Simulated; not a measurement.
# The substitutional impurity Te_Cl in ZnCl2 (I-42d) at charge 0, part 2 of 2

Aim: the structure, spin and electronic states of Te_Cl in ZnCl2 (I-42d) with charge 0. The model is a cell of 72 host atoms with 1 Cl taken out and 1 Te put in.

Plane-wave PAW DFT, PBEsol; relaxation and single points of a defect supercell.

So far. Step 3 (Single point): Under PBEsol at one point at (¼, ¼, ¼), the highest filled state is spin down, spread over 4 of 72 atoms, and the lowest empty one, 0.97 eV above it, is spin down, spread over 2 of 72 atoms.

## (3) Single point (continued)

Electrostatic potential energy in the ab plane at fractional z = 0.341, through the centre, with atoms of Cl and Zn and Te within 0.45 Å of it. With pseudopotentials it is smooth inside the atoms' cores, unlike the true potential.

Ten even steps from '0' (-44 eV) to '9' (9 eV), each cell a mean:
```
124761002799999863124761002799999863
668873001699999998778872001699999987
999998656899999999999998546899999999
999999999999999999999999999999999999
999999999999999999999999999999999999
999999999999998778999999999999998889
899999999999984102799999999999984115
699999999999984000489999999999983001
799999999999998533689999999999997323
899999999999999887789999999999999888
458999999999999863347899999999999864
015888777899999851013787568999999741
124775676689999974224772002799999863
667875899768999998777883000589999987
999987678568999999999998645899999999
999999876789999999999999999999999999
999999999999999999999999999999999999
999999999999998778999999999999998789
899999999999984102799999999999984113
599999999999984000489999999999983000
799999999999998533689999999999997423
889999999999999887889999999999999887
357999999999999853357999999999999853
014886568999999741014886568999999731
```
Columns run along a (12.7 Å; values clipped at the 3rd and 97th percentile), rows up along b (12.7 Å). Atoms in or near the plane, at fractional coordinates: Cl at (0.44, 0.18), Zn at (0.00, 0.00), Te at (0.19, 0.41), Cl at (0.44, 0.68), Zn at (0.00, 0.49), Cl at (0.19, 0.95), Cl at (0.93, 0.17), Zn at (0.50, 0.00), Cl at (0.69, 0.45), Cl at (0.93, 0.67), Zn at (0.51, 0.51), Cl at (0.69, 0.95).

Valence density in the ab plane at fractional z = 0.341, through the centre, with atoms of Cl and Zn and Te within 0.45 Å of it. It is the smooth field of the valence electrons, not physical close to the nuclei.

Ten steps, logarithmic in the rise over the least value, from '0' (0 e/Å³) to '9' (29 e/Å³), each cell a mean:
```
763234333200000025763234333200000025
211123334210000001111123334210000001
000012333100000000000012333200000000
000000000000000000000000011000000000
000000000000000000000000000000000000
000000000000011221100000000000011211
200000000000013433210000000000023433
310000000000013324310000000000023334
210000000000002333310000000000012333
110000000000000122210000000000000122
421000000000000024542000100000000123
973111111100000137984122332100000137
763122454210000014763224333210000025
221113577421000001111123334310000001
000012355421000000000002333210000000
000000112110000000000000011000000000
000000000000000000000000000000000000
000000000000011221100000000000011221
210000000000013433210000000000023433
310000000000013323320000000000023334
210000000000002333310000000000012333
110000000000000122210000000000000122
531001100000000124531001100000000124
973123332100000137973122332000000148
```
Columns run along a (12.7 Å), rows up along b (12.7 Å). Atoms in or near the plane, at fractional coordinates: Cl at (0.44, 0.18), Zn at (0.00, 0.00), Te at (0.19, 0.41), Cl at (0.44, 0.68), Zn at (0.00, 0.49), Cl at (0.19, 0.95), Cl at (0.93, 0.17), Zn at (0.50, 0.00), Cl at (0.69, 0.45), Cl at (0.93, 0.67), Zn at (0.51, 0.51), Cl at (0.69, 0.95).

## (4) A variation

The first relaxation is repeated from another random start, with a change in its input.

File q0_M1.try0/input.yaml:

```yaml
crystal:
  lattice:
    - [-5.59994507, 5.59994507, 9.92403999]
    - [5.59994507, -5.59994507, 9.92403999]
    - [8.3999176, 8.3999176, -14.88605998]
  atoms:
    - { symbol: Zn, position: [0.375, 0.125, 0.16666667] }
    - { symbol: Zn, position: [0.0, 0.0, 0.0] }
    - { symbol: Cl, position: [0.05164245, 0.0625, 0.1594283] }
[... 2 atom lines left out ...]
    - { symbol: Cl, position: [0.32335755, 0.3125, 0.17390503] }
[... 4 atom lines left out ...]
    - { symbol: Te, position: [0.1875, 0.44835755, 0.3405717] }
    - { symbol: Cl, position: [0.32335755, 0.3125, 0.50723837] }
[... 12 atom lines left out ...]
    - { symbol: Zn, position: [0.375, 0.625, 0.5] }
    - { symbol: Zn, position: [0.0, 0.5, 0.33333333] }
    - { symbol: Cl, position: [0.05164245, 0.5625, 0.49276163] }
    - { symbol: Cl, position: [0.4375, 0.67664245, 0.6594283] }
[... 1 atom line left out ...]
    - { symbol: Cl, position: [0.32335755, 0.8125, 0.50723837] }
[... 11 atom lines left out ...]
    - { symbol: Cl, position: [0.82335755, 0.3125, 0.17390503] }
[... 15 atom lines left out ...]
    - { symbol: Cl, position: [0.9375, 0.67664245, 0.32609497] }
[... 4 atom lines left out ...]
    - { symbol: Cl, position: [0.55164245, 0.5625, 0.49276163] }
[... 8 atom lines left out ...]
    - { symbol: Cl, position: [0.82335755, 0.8125, 0.8405717] }
  host:
    repeats: [2, 2, 3]
    atoms:
      - { symbol: Zn, position: [0.75, 0.25, 0.5] }
      - { symbol: Zn, position: [0.0, 0.0, 0.0] }
      - { symbol: Cl, position: [0.1032849, 0.125, 0.4782849] }
      - { symbol: Cl, position: [0.875, 0.3532849, 0.9782849] }
      - { symbol: Cl, position: [0.375, 0.8967151, 0.0217151] }
      - { symbol: Cl, position: [0.6467151, 0.625, 0.5217151] }
basis:
  ecutwfc: 420
  xc_grid: 2
hamiltonian:
  xc: pbesol
kpoints:
  mp_grid: { grid: [1, 1, 1], shift: [0.25, 0.25, 0.25] }
magnetization:
  spin_polarized: true
  initial_magnetization: 1
  spin_locking: { lock_magnetization: hard }
scf:
  occupations: { method: cold, width: 0.2 }
  max_iter: 100
output:
  forces: true
  charged_corrections:
    epsilon: [2.95, 2.95, 3.06]
    static_epsilon: [4.67, 4.67, 6.19]
    defect_position: [0.1875, 0.446186, 0.339124]
relax:
  f_tol: 0.03
  max_steps: 40
  random_displacement: { amplitude: 0.05, seed: 3709 }
```

Started as:

```console
$ dft run input.yaml --threads 4 --pin off --max-ram 6594MiB --backend cpu --events-out ev --progress --plain --runs-dir out
```

Run time: 16 min. Hardware: 4 threads of Arm Neoverse V2, shared host; peak memory 4.5 GiB; 61 min of CPU time.

What was changed: wide smearing. The energy moves by 0.4 meV alone, so this change doesn't matter here.

From the caveats of place-levels on the PBEsol run of this state at one point at (¼, ¼, ¼), each cut to its opening words:

- charge 0 (1 μB): its displacements don't fall off away from the defect: farther atoms stand 0.031 Å off the host's places

## (5) What came out

```json
{"charge": "0", "total moment": "1.00 μB, locked in the input", "energy gained in the first finished relaxation of this state as set up": "1.54 eV, from the randomly displaced start", "largest displacement from the ideal sites": "0.48 Å", "neighbours of Te11": "Zn 2.55, Zn 2.55, Cl 3.56, Cl 3.60, Cl 3.78, Cl 3.79, Cl 3.80, Cl 3.80 Å", "move of Te11 off its site": "0.48 Å", "highest filled state at the first k-point": "spin down, spread over 4 of 72 atoms", "lowest empty state at the first k-point": "0.97 eV above it, spin down, spread over 2 of 72 atoms", "largest contact hyperfine coupling": "286 MHz (125Te, Te11)"}
```

At charge 0 the cell relaxes by 1.54 eV from its start (a figure that depends in part on that start) in its first finished relaxation; after the last one (PBEsol) atoms stand up to 0.48 Å from the ideal sites; at the first k-point the highest filled state is spread over 4 of 72 atoms and the lowest empty one lies 0.97 eV above it. place-levels (PBEsol) holds charge 0 at 1 μB, and puts (0/−1) at 2.52 eV above the valence top, with a gap of 4.07 eV. The energy fell by 1.544 eV from the randomly displaced start; against the sites as typed, Te11 ends farthest off, by 0.48 Å, once the mean shift is taken out. Keep in mind: one k-point off the zone centre stands for the whole zone; PBEsol makes the gap too small and tends to spread out bound carriers; spin–orbit coupling, which can matter with heavy atoms, is left out.

[Logs are printed without paths, hosts, clocks, repeated set-up lines and the standing remarks that a program may print on its own settings, such as how far it seeks lower states.]

[Hosts, paths, dates, database ids (printed as entryN), source tags and the programs' standing remarks are cut or masked in the printed files.]

[A defect's name tells the site on which it was built; relaxed atoms can leave that site.]

[For some hosts the program warned that the k-mesh of the response run may be too coarse for force constants and the static dielectric constant; such warnings are not shown here.]
